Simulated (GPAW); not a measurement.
Two runs on NaF (Villiaumite).

```cif
data_structure
_symmetry_space_group_name_H-M 'P 1'
_symmetry_Int_Tables_number 1
_cell_length_a 3.2810
_cell_length_b 3.2810
_cell_length_c 3.2810
_cell_angle_alpha 60.000
_cell_angle_beta 60.000
_cell_angle_gamma 60.000
_cell_volume 24.97
loop_
_atom_site_label
_atom_site_type_symbol
_atom_site_fract_x
_atom_site_fract_y
_atom_site_fract_z
_atom_site_occupancy
Na1 Na 0.00000 0.00000 0.00000 1
F2 F 0.50000 0.50000 0.50000 1
```

The cell and positions come from the Crystallography Open Database and are kept as given unless a step says otherwise.

The first (GPAW, G0W0 on PBE, PAW, 6×6×6 mesh, 104 bands, screening to 150 eV, Godby-Needs plasmon pole) moved the gap on the mesh from 6.31 eV to 10.42 eV.

What gap does the second give (GPAW, one-shot Hartree-Fock on PBE, PAW, 6×6×6 mesh, static)?

18.20 eV, that is +7.78 eV from the first. Without screening, exchange opens the gap far too much.

Wall times in the study that this comes from, which may hold more runs than are used here (GPAW, NaF, 2 atoms, cutoff 600 eV), all on 4 MPI ranks of Arm Neoverse V2, shared host:

| run | level | k-mesh | bands | screening cutoff | frequencies | wall time |
| --- | --- | --- | --- | --- | --- | --- |
| SCF | PBE | 8×8×8 | – | – | – | 4.4 s |
| states at fixed density | PBE | 6×6×6 | 234 | – | – | 6.3 s |
| G0W0 | PBE | 6×6×6 | 104 | 150 eV | plasmon pole | 40 s |
| hybrid levels | Hartree-Fock on PBE | 6×6×6 | – | – | – | 3.3 s |

Each time is that of one step. Some steps read the files of earlier runs, which need not all be listed here.

[Paths, hosts, dates, memory and timing lines, banners, echoed tables and standing remarks are left out of the program output.]

[Logs are printed without paths, hosts, clocks, repeated set-up lines and the standing remarks that a program may print on its own settings, such as how far it seeks lower states.]

[Runs of the session that timed out or met a known fault of the program may be left out.]

[Hosts, paths, dates, database ids (printed as entryN), source tags and the programs' standing remarks are cut or masked in the printed files.]
